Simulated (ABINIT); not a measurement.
## WSe2 (P6_3/mmc): a self-consistent loop beyond G0W0, cycle by cycle

Aim: iterate the self-energy on WSe2 (P6_3/mmc) and follow the gap from cycle to cycle.

Calculated with ABINIT 10.8.3; PBE and many-body steps on it, plane waves.

The database entry behind the starting cell differs from later determinations by our own check (a about 0.2 % long), so it need not match the best structure at ambient conditions.

**1. The starting structure**

Symmetry: P6_3/mmc, No. 194, hexagonal system. Conventional cell: a = 3.290 Å, b = 3.290 Å, c = 12.970 Å, α = 90.00°, β = 90.00°, γ = 120.00°. W has 6 Se at 2.53 Å nearest. Nearest to Se lie 3 W at 2.53 Å. Farther neighbours and most contacts between anions are not listed.

Coordinates:

```cif
data_structure
_symmetry_space_group_name_H-M 'P 1'
_symmetry_Int_Tables_number 1
_cell_length_a 3.2900
_cell_length_b 3.2900
_cell_length_c 12.9700
_cell_angle_alpha 90.000
_cell_angle_beta 90.000
_cell_angle_gamma 120.000
_cell_volume 121.58
loop_
_atom_site_label
_atom_site_type_symbol
_atom_site_fract_x
_atom_site_fract_y
_atom_site_fract_z
_atom_site_occupancy
W1 W 0.33333 0.66667 0.25000 1
W2 W 0.66667 0.33333 0.75000 1
Se3 Se 0.33333 0.66667 0.62100 1
Se4 Se 0.66667 0.33333 0.12100 1
Se5 Se 0.33333 0.66667 0.87900 1
Se6 Se 0.66667 0.33333 0.37900 1
```

The cell and positions come from the Crystallography Open Database and are kept as given unless a step says otherwise. Spin-orbit coupling is left out unless a step names it.

**2. Empty states on the mesh, 3×3×1 mesh, 190 bands**

This step: ABINIT 10.8.3; DFT, PBE, plane waves, norm-conserving pseudopotentials.

The sums over transitions need many empty states on a uniform mesh; this step solves for them.

Contents of run.abi:

```
acell 3*1.0 Angstrom
rprim 
  3.290000000028 -0.000000000007 0.000000000000
  -1.645000000008 2.849223578479 0.000000000000
  0.000000000000 0.000000000000 12.970000000000
ntypat 2
znucl 74 34
natom 6
typat 1 1 2 2 2 2
xred 
  0.333333333333 0.666666666667 0.250000000000
  0.666666666667 0.333333333333 0.750000000000
  0.333333333333 0.666666666667 0.621000000000
  0.666666666667 0.333333333333 0.121000000000
  0.333333333333 0.666666666667 0.879000000000
  0.666666666667 0.333333333333 0.379000000000
pp_dirpath "pseudos"
pseudos "W.upf, Se.upf"
ecut 58
ngkpt 3 3 1
nshiftk 1
shiftk 0 0 0
kptopt 1
chksymbreak 0
iscf -2
irdden 1
istwfk *1
nband 190
nbdbuf 16
tolwfr 1e-09
nstep 60
prtvol 0
indata_prefix "in"
outdata_prefix "out"
tmpdata_prefix "tmp"
```

On the command line:

```
$ OMP_NUM_THREADS=1 mpirun -n 3 abinit run.abi > log
```

Numbers of over 12 decimals in the logs are rounded to 6 here.

The program printed:

```text
.Version 10.8.3 of ABINIT. v10.8.2 released Aug 2026.

 Symmetries : space group P6_3/m m c (#194); Bravais hP (primitive hexag.)
[... echo of the input left out ...]
== DATASET  1 ==================================================================
-   mpi_nproc: 3, omp_nthreads: 1 (-1 if OMP is not activated)

--- !DatasetInfo
iteration_state: {dtset: 1, }
dimensions: {natom: 6, nkpt: 3, mband: 190, nsppol: 1, nspinor: 1, nspden: 1, mpw: 17365, }
cutoff_energies: {ecut:  58.0, pawecutdg:  -1.0, }
[...]
2.00544    2.00544    2.00722    2.00722    2.03998    2.09084    2.14343    2.14343
   2.17516    2.17564    2.17564    2.18537    2.18537    2.19063    2.22691    2.25147
   2.25164    2.26027    2.26407    2.26701    2.27726    2.28548
 prteigrs : prtvol=0 or 1, do not print more k-points.

== END DATASET(S) ==============================================================
================================================================================

 -outvars: echo values of variables after computation  --------
            nband         190
             nkpt           3
          spgroup         194
 [... the other variables as echoed above ...]

 Calculation completed.
```

Wall time 2.5 min (3 MPI ranks of Arm Neoverse V2, shared host); peak memory 0.51 GiB.

Numbers from this step:

```yaml
gap: 1.330 eV
k_of_the_valence_top: 0, 0, 0
k_of_the_conduction_bottom: 0.3333, 0.3333, 0
least_direct_gap: 1.524 eV
k_points_computed: 3
lowest_point_of_the_top_converged_band_above_the_valence_top: 43.62 eV
```

On this mesh the gap is 1.330 eV.

The density comes from a self-consistent run that is not shown.

**3. Screening, 3×3×1 mesh, 174 bands, screening to 106.1 eV**

The RPA dielectric matrix is built and inverted for each q.

This step: RPA screening on PBE, plane waves, norm-conserving pseudopotentials.

Changes to run.abi since step 2:

```diff
@@ -24,10 +24,11 @@
 chksymbreak 0
-iscf -2
-irdden 1
 istwfk *1
-nband 190
-nbdbuf 16
-tolwfr 1e-09
-nstep 60
-prtvol 0
+occopt 1
+irdwfk 1
+optdriver 3
+nband 174
+ecuteps 3.9
+inclvkb 2
+awtr 1
+symchi 1
 indata_prefix "in"
```

On the command line:

```
$ OMP_NUM_THREADS=1 mpirun -n 4 abinit run.abi > log
```

The program printed:

```text
.Version 10.8.3 of ABINIT. v10.8.2 released Aug 2026.

 Symmetries : space group P6_3/m m c (#194); Bravais hP (primitive hexag.)
[... echo of the input left out ...]
== DATASET  1 ==================================================================
-   mpi_nproc: 4, omp_nthreads: 1 (-1 if OMP is not activated)

--- !DatasetInfo
iteration_state: {dtset: 1, }
dimensions: {natom: 6, nkpt: 3, mband: 174, nsppol: 1, nspinor: 1, nspden: 1, mpw: 17365, }
cutoff_energies: {ecut:  58.0, pawecutdg:  -1.0, }
electrons: {nelect:   1.24000000E+02, charge:   0.00000000E+00, occopt:   1.00000000E+00, tsmear:   1.00000000E-02, }

 SCREENING: Calculation of the susceptibility and dielectric matrices

 Based on a program developped by R.W. Godby, V. Olevano, G. Onida, and L. Reining.
 Incorporated in ABINIT by V. Olevano, G.-M. Rignanese, and M. Torrent.
.Using double precision arithmetic ; gwpc =  8

[... cell and pseudopotentials left out ...]
--------------------------------------------------------------------------------

 ==== K-mesh for the wavefunctions ====
 Number of points in the irreducible wedge :     3
[... list of points left out ...]
 Together with 24 symmetry operations and time-reversal symmetry
 yields     9 points in the full Brillouin Zone.

 ==== Q-mesh for the screening function ====
 Number of points in the irreducible wedge :     3
[... list of points left out ...]
 Together with 24 symmetry operations and time-reversal symmetry
 yields     9 points in the full Brillouin Zone.

 setmesh: FFT mesh size selected  =    24x   24x  108
          total number of points  =        62208

 vcoul_init : cutoff-mode = AUXILIARY_FUNCTION
 q-points for optical limit:   1
     1)      0.000010    0.000020    0.000030

- screening: taking advantage of time-reversal symmetry
- Maximum band index for partially occupied states nbvw = 62
- Remaining bands to be divided among processors   nbcw = 112
- Number of bands treated by each node ~28

 Number of electrons calculated from density =  124.0000; Expected =  124.0000
 average of density, n =  0.151134
 r_s =    1.1646
 omega_plasma =   37.5005 [eV]

 calculating chi0 at frequencies [eV] :
  1    0.000000E+00    0.000000E+00
  2    0.000000E+00    3.750049E+01

--------------------------------------------------------------------------------
  q-point number  1        q = ( 0.000000, 0.000000, 0.000000) [r.l.u.]
--------------------------------------------------------------------------------
[... chi0 elements left out ...]
 For q-point:  0.000010 0.000020 0.000030
  dielectric constant =  18.8653
  dielectric constant without local fields =  21.0123

  Average fulfillment of the sum rule on Im[epsilon] for q-point    1 :     40.31  [%]
[... wings left out ...]
  q-point number  2        q = ( 0.333333, 0.000000, 0.000000) [r.l.u.]
--------------------------------------------------------------------------------
[... chi0 elements left out ...]
  Average fulfillment of the sum rule on Im[epsilon] for q-point    2 :     38.07  [%]

 [... 1 further q-points ...]
```

It took 1.8 min on 4 MPI ranks; peak memory 2.5 GiB; 7.2 min of CPU time.

This step gave:

```yaml
eps_infinity_with_local_fields_on_this_mesh_along_the_program_s_q_direction: 18.87
the_same_without_local_fields: 21.01
plasma_frequency: 37.50 eV
plane_waves_in_the_screening_matrix: 291
```

Local fields lower ε∞ by 10 %. On a Γ-centred mesh this coarse the value itself is usually too large, while a short band sum pulls it down.

**4. G0W0**

The self-energy is evaluated for the states that the input lists, and the levels follow from it, in one-shot runs by the linearised quasiparticle equation.

This step: G0W0 on PBE, plane waves, norm-conserving pseudopotentials.

Changes to run.abi since step 3:

```diff
@@ -27,8 +27,17 @@
 irdwfk 1
-optdriver 3
+optdriver 4
 nband 174
+gwcalctyp 0
+ecutsigx 58
+symsigma 1
+nkptgw 2
+kptgw 
+  0.0000000000 0.0000000000 0.0000000000
+  0.3333333333 0.3333333333 0.0000000000
+bdgw 
+  61 64
+  61 64
 ecuteps 3.9
-inclvkb 2
-awtr 1
-symchi 1
+irdscr 1
+ppmodel 1
 indata_prefix "in"
```

The program printed:

```text
.Version 10.8.3 of ABINIT. v10.8.2 released Aug 2026.

 Symmetries : space group P6_3/m m c (#194); Bravais hP (primitive hexag.)
[... echo of the input left out ...]
== DATASET  1 ==================================================================
-   mpi_nproc: 4, omp_nthreads: 1 (-1 if OMP is not activated)

--- !DatasetInfo
iteration_state: {dtset: 1, }
dimensions: {natom: 6, nkpt: 3, mband: 174, nsppol: 1, nspinor: 1, nspden: 1, mpw: 17365, }
cutoff_energies: {ecut:  58.0, pawecutdg:  -1.0, }
electrons: {nelect:   1.24000000E+02, charge:   0.00000000E+00, occopt:   1.00000000E+00, tsmear:   1.00000000E-02, }

 SIGMA: Calculation of the GW corrections

 Based on a program developped by R.W. Godby, V. Olevano, G. Onida, and L. Reining.
 Incorporated in ABINIT by V. Olevano, G.-M. Rignanese, and M. Torrent.
.Using double precision arithmetic ; gwpc =  8

[... cell and pseudopotentials left out ...]
--------------------------------------------------------------------------------

 ==== K-mesh for the wavefunctions ====
 Number of points in the irreducible wedge :     3
[... list of points left out ...]
 Together with 24 symmetry operations and time-reversal symmetry
 yields     9 points in the full Brillouin Zone.

 ==== Q-mesh for screening function ====
 Number of points in the irreducible wedge :     3
[... list of points left out ...]
 Together with 24 symmetry operations and time-reversal symmetry
 yields     9 points in the full Brillouin Zone.

 vcoul_init : cutoff-mode = AUXILIARY_FUNCTION
 q-points for optical limit:   1
     1)      0.000010    0.000020    0.000030
 setmesh: FFT mesh size selected  =    40x   40x  180
          total number of points  =       288000

 Number of electrons calculated from density =  124.0000; Expected =  124.0000
 average of density, n =  0.151134
 r_s =    1.1646
 omega_plasma =   37.5005 [eV]

 === KS Band Gaps ===
  >>>> For spin  1
   Minimum direct gap =   1.5238 [eV], located at k-point      :   0.3333  0.3333  0.0000
   Fundamental gap    =   1.3302 [eV], Top of valence bands at :   0.0000  0.0000  0.0000
                                       Bottom of conduction at :   0.3333  0.3333  0.0000
 SIGMA fundamental parameters:
 PLASMON POLE MODEL  1
 number of plane-waves for SigmaX                17365
 number of plane-waves for SigmaC and W            291
 number of plane-waves for wavefunctions         17365
 number of bands                                   174
 number of independent spin polarizations            1
 number of spinorial components                      1
 number of k-points in IBZ                           3
 number of q-points in IBZ                           3
 number of symmetry operations                      24
 number of k-points in BZ                            9
 number of q-points in BZ                            9
 number of frequencies for dSigma/dE                 9
 frequency step for dSigma/dE [eV]                0.25
 number of omega for Sigma on real axis              0
 max omega for Sigma on real axis  [eV]           0.00
 zcut for avoiding poles [eV]                     0.10

 EPSILON^-1 parameters (SCR file):
 dimension of the eps^-1 matrix on file            291
 dimension of the eps^-1 matrix used               291
 number of plane-waves for wavefunctions         17365
 number of bands                                   174
 number of q-points in IBZ                           3
 number of frequencies                               2
 number of real frequencies                          1
 number of imag frequencies                          1

 matrix elements of self-energy operator (all in [eV])

 Perturbative Calculation

--- !SelfEnergy_ee
iteration_state: {dtset: 1, }
kpoint     : [   0.000,    0.000,    0.000, ]
spin       : 1
KS_gap     :    2.641
QP_gap     :    3.117
Delta_QP_KS:    0.477
data: !SigmaeeData |
     Band     E0 <VxcDFT>   SigX SigC(E0)      Z dSigC/dE  Sig(E)    E-E0       E
       61   8.758 -14.826 -17.379   2.401   0.804  -0.244 -14.948  -0.122   8.636
       62   9.827 -16.046 -16.694   1.098   0.796  -0.257 -15.689   0.357  10.184
       63  12.468 -15.994 -11.310  -3.644   0.801  -0.248 -15.161   0.834  13.302
       64  12.468 -15.994 -11.310  -3.644   0.801  -0.248 -15.161   0.834  13.302

--- !SelfEnergy_ee
iteration_state: {dtset: 1, }
kpoint     : [   0.333,    0.333,    0.000, ]
spin       : 1
KS_gap     :    1.524
QP_gap     :    2.141
Delta_QP_KS:    0.617
data: !SigmaeeData |
     Band     E0 <VxcDFT>   SigX SigC(E0)      Z dSigC/dE  Sig(E)    E-E0       E
       61   9.388 -14.952 -16.073   1.414   0.796  -0.257 -14.718   0.234   9.621
       62   9.634 -15.594 -16.603   1.400   0.795  -0.258 -15.283   0.311   9.944
       63  11.158 -16.260 -11.196  -3.893   0.792  -0.263 -15.333   0.928  12.085
       64  11.158 -16.260 -11.196  -3.893   0.792  -0.263 -15.333   0.928  12.085

== END DATASET(S) ==============================================================
================================================================================

 -outvars: echo values of variables after computation  --------
           etotal      0.0000000000E+00
            nband         174
             nkpt           3
          spgroup         194
 [... the other variables as echoed above ...]

 Calculation completed.
```

It took 13 s on 4 MPI ranks; peak memory 1.9 GiB; 50 s of CPU time.

This step gave:

* G0W0 gap on the points computed: 1.901 eV
* starting gap on the mesh: 1.330 eV
* k of the valence top: 0, 0, 0
* k of the conduction bottom: 0.3333, 0.3333, 0
* Z at the valence top: 0.796
* Z at the conduction bottom: 0.792
* least direct G0W0 gap on the computed points: 2.141 eV

The gap on the mesh goes from 1.33 eV to 1.90 eV, a correction of +0.57 eV.

**5. evGW0, cycle 1**

This step: evGW0 on PBE, plane waves, norm-conserving pseudopotentials.

Changes to run.abi since step 4:

```diff
@@ -29,12 +29,14 @@
 nband 174
-gwcalctyp 0
+gwcalctyp 10
 ecutsigx 58
 symsigma 1
-nkptgw 2
+nkptgw 3
 kptgw 
   0.0000000000 0.0000000000 0.0000000000
+  0.3333333333 0.0000000000 0.0000000000
   0.3333333333 0.3333333333 0.0000000000
 bdgw 
-  61 64
-  61 64
+  49 68
+  49 68
+  49 68
 ecuteps 3.9
```

The program printed:

```text
.Version 10.8.3 of ABINIT. v10.8.2 released Aug 2026.

 Symmetries : space group P6_3/m m c (#194); Bravais hP (primitive hexag.)
[... echo of the input left out ...]
== DATASET  1 ==================================================================
-   mpi_nproc: 4, omp_nthreads: 1 (-1 if OMP is not activated)

--- !DatasetInfo
iteration_state: {dtset: 1, }
dimensions: {natom: 6, nkpt: 3, mband: 174, nsppol: 1, nspinor: 1, nspden: 1, mpw: 17365, }
cutoff_energies: {ecut:  58.0, pawecutdg:  -1.0, }
electrons: {nelect:   1.24000000E+02, charge:   0.00000000E+00, occopt:   1.00000000E+00, tsmear:   1.00000000E-02, }

 SIGMA: Calculation of the GW corrections

 Based on a program developped by R.W. Godby, V. Olevano, G. Onida, and L. Reining.
 Incorporated in ABINIT by V. Olevano, G.-M. Rignanese, and M. Torrent.
.Using double precision arithmetic ; gwpc =  8

[... cell and pseudopotentials left out ...]
--------------------------------------------------------------------------------

 ==== K-mesh for the wavefunctions ====
 Number of points in the irreducible wedge :     3
[... list of points left out ...]
 Together with 24 symmetry operations and time-reversal symmetry
 yields     9 points in the full Brillouin Zone.

 ==== Q-mesh for screening function ====
 Number of points in the irreducible wedge :     3
[... list of points left out ...]
 Together with 24 symmetry operations and time-reversal symmetry
 yields     9 points in the full Brillouin Zone.

 vcoul_init : cutoff-mode = AUXILIARY_FUNCTION
 q-points for optical limit:   1
     1)      0.000010    0.000020    0.000030
 setmesh: FFT mesh size selected  =    40x   40x  180
          total number of points  =       288000

 Number of electrons calculated from density =  124.0000; Expected =  124.0000
[...]
--- !SelfEnergy_ee
iteration_state: {dtset: 1, }
kpoint     : [   0.333,    0.000,    0.000, ]
spin       : 1
KS_gap     :    2.996
QP_gap     :    3.570
Delta_QP_KS:    0.574
data: !SigmaeeData |
     Band     E_DFT   <VxcDFT>   E(N-1)  <Hhartree>   SigX  SigC[E(N-1)]    Z     dSigC/dE  Sig[E(N)]  DeltaE  E(N)_pert E(N)_diago
[...]
--- !SelfEnergy_ee
iteration_state: {dtset: 1, }
kpoint     : [   0.333,    0.333,    0.000, ]
spin       : 1
KS_gap     :    1.524
QP_gap     :    2.141
Delta_QP_KS:    0.617
data: !SigmaeeData |
     Band     E_DFT   <VxcDFT>   E(N-1)  <Hhartree>   SigX  SigC[E(N-1)]    Z     dSigC/dE  Sig[E(N)]  DeltaE  E(N)_pert E(N)_diago
[...]
67    12.912   -16.101    12.912    29.013   -10.921    -4.064     0.796    -0.256   -15.212     0.889    13.801    14.029
       68    12.940   -15.732    12.940    28.672   -10.521    -4.054     0.800    -0.249   -14.806     0.926    13.866    14.097

 New Fermi energy :        4.149453E-01 Ha ,    1.129124E+01 eV

 === QP Band Gaps ===
  >>>> For spin  1
   Minimum direct gap =   2.3041 [eV], located at k-point      :   0.3333  0.3333  0.0000
   Fundamental gap    =   2.0305 [eV], Top of valence bands at :   0.0000  0.0000  0.0000
                                       Bottom of conduction at :   0.3333  0.0000  0.0000

 writing QP data on file : out_QPS

 Convergence of QP corrections
 >>>>> For spin  1 <<<<<
.  kptgw no:  1; Maximum DeltaE = (   0.000   0.000) for band index: 15
.  kptgw no:  2; Maximum DeltaE = (   0.000   0.000) for band index: 17
.  kptgw no:  3; Maximum DeltaE = (   0.150   0.001) for band index: 15

== END DATASET(S) ==============================================================
================================================================================

 -outvars: echo values of variables after computation  --------
           etotal      0.0000000000E+00
            nband         174
             nkpt           3
          spgroup         194
 [... the other variables as echoed above ...]

 Calculation completed.
```

Wall time 66 s (4 MPI ranks); peak memory 3.1 GiB; 4.4 min of CPU time.

Numbers from this step:

```
quasiparticle gap on the points computed              : 2.030 eV
gap of the density functional on the mesh             : 1.330 eV
k of the valence top                                  : 0, 0, 0
k of the conduction bottom                            : 0.3333, 0, 0
Z at the valence top                                  : 0.796
Z at the conduction bottom                            : 0.799
least direct quasiparticle gap on the computed points : 2.304 eV
```

Against G0W0 in ABINIT (3×3×1 mesh, 174 bands, screening to 106.1 eV, Godby-Needs plasmon pole), the gap moves by +0.129 eV. This first cycle still uses the starting levels; it takes the full correction, at all points of the mesh, and its linearised value is 1.901 eV.

**6. evGW0, cycle 2**

The corrected levels of the last cycle go back in.

Changes to run.abi since step 5:

```diff
@@ -44,2 +44,3 @@
 ppmodel 1
+irdqps 1
 indata_prefix "in"
```

The program printed:

```text
.Version 10.8.3 of ABINIT. v10.8.2 released Aug 2026.

 Symmetries : space group P6_3/m m c (#194); Bravais hP (primitive hexag.)
[... echo of the input left out ...]
== DATASET  1 ==================================================================
-   mpi_nproc: 4, omp_nthreads: 1 (-1 if OMP is not activated)

--- !DatasetInfo
iteration_state: {dtset: 1, }
dimensions: {natom: 6, nkpt: 3, mband: 174, nsppol: 1, nspinor: 1, nspden: 1, mpw: 17365, }
cutoff_energies: {ecut:  58.0, pawecutdg:  -1.0, }
[...]
Convergence of QP corrections
 >>>>> For spin  1 <<<<<
.  kptgw no:  1; Maximum DeltaE = (   0.000   0.000) for band index: 19
.  kptgw no:  2; Maximum DeltaE = (   0.000   0.000) for band index: 20
.  kptgw no:  3; Maximum DeltaE = (  -0.024   0.000) for band index: 20

== END DATASET(S) ==============================================================
================================================================================

 -outvars: echo values of variables after computation  --------
           etotal      0.0000000000E+00
            nband         174
             nkpt           3
          spgroup         194
 [... the other variables as echoed above ...]

 Calculation completed.
```

Elapsed: 66 s, on 4 MPI ranks; peak memory 3.1 GiB.

This step gave:

```yaml
quasiparticle_gap_on_the_points_computed: 1.957 eV
gap_of_the_density_functional_on_the_mesh: 1.330 eV
k_of_the_valence_top: 0, 0, 0
k_of_the_conduction_bottom: 0.3333, 0.3333, 0
least_direct_quasiparticle_gap_on_the_computed_points: 2.195 eV
```

Against the cycle before, the gap moves by −0.073 eV.

(Part 1 of 3 ends here.)

[Paths, hosts, dates, memory and timing lines, banners, echoed tables and standing remarks are left out of the program output.]

[Logs are printed without paths, hosts, clocks, repeated set-up lines and the standing remarks that a program may print on its own settings, such as how far it seeks lower states.]

[Runs of the session that timed out or met a known fault of the program may be left out.]

[Hosts, paths, dates, database ids (printed as entryN), source tags and the programs' standing remarks are cut or masked in the printed files.]

[G0W0 gaps are taken among the corrected bands and points alone; a level outside them can change the order at an edge.]

[Where the unnamed code stands beside ABINIT at settings called matched, ABINIT's density can come from a denser mesh and the files from another edition; pairs whose starting gaps differed by over 0.03 eV were left out, so agreement reads better than it is.]
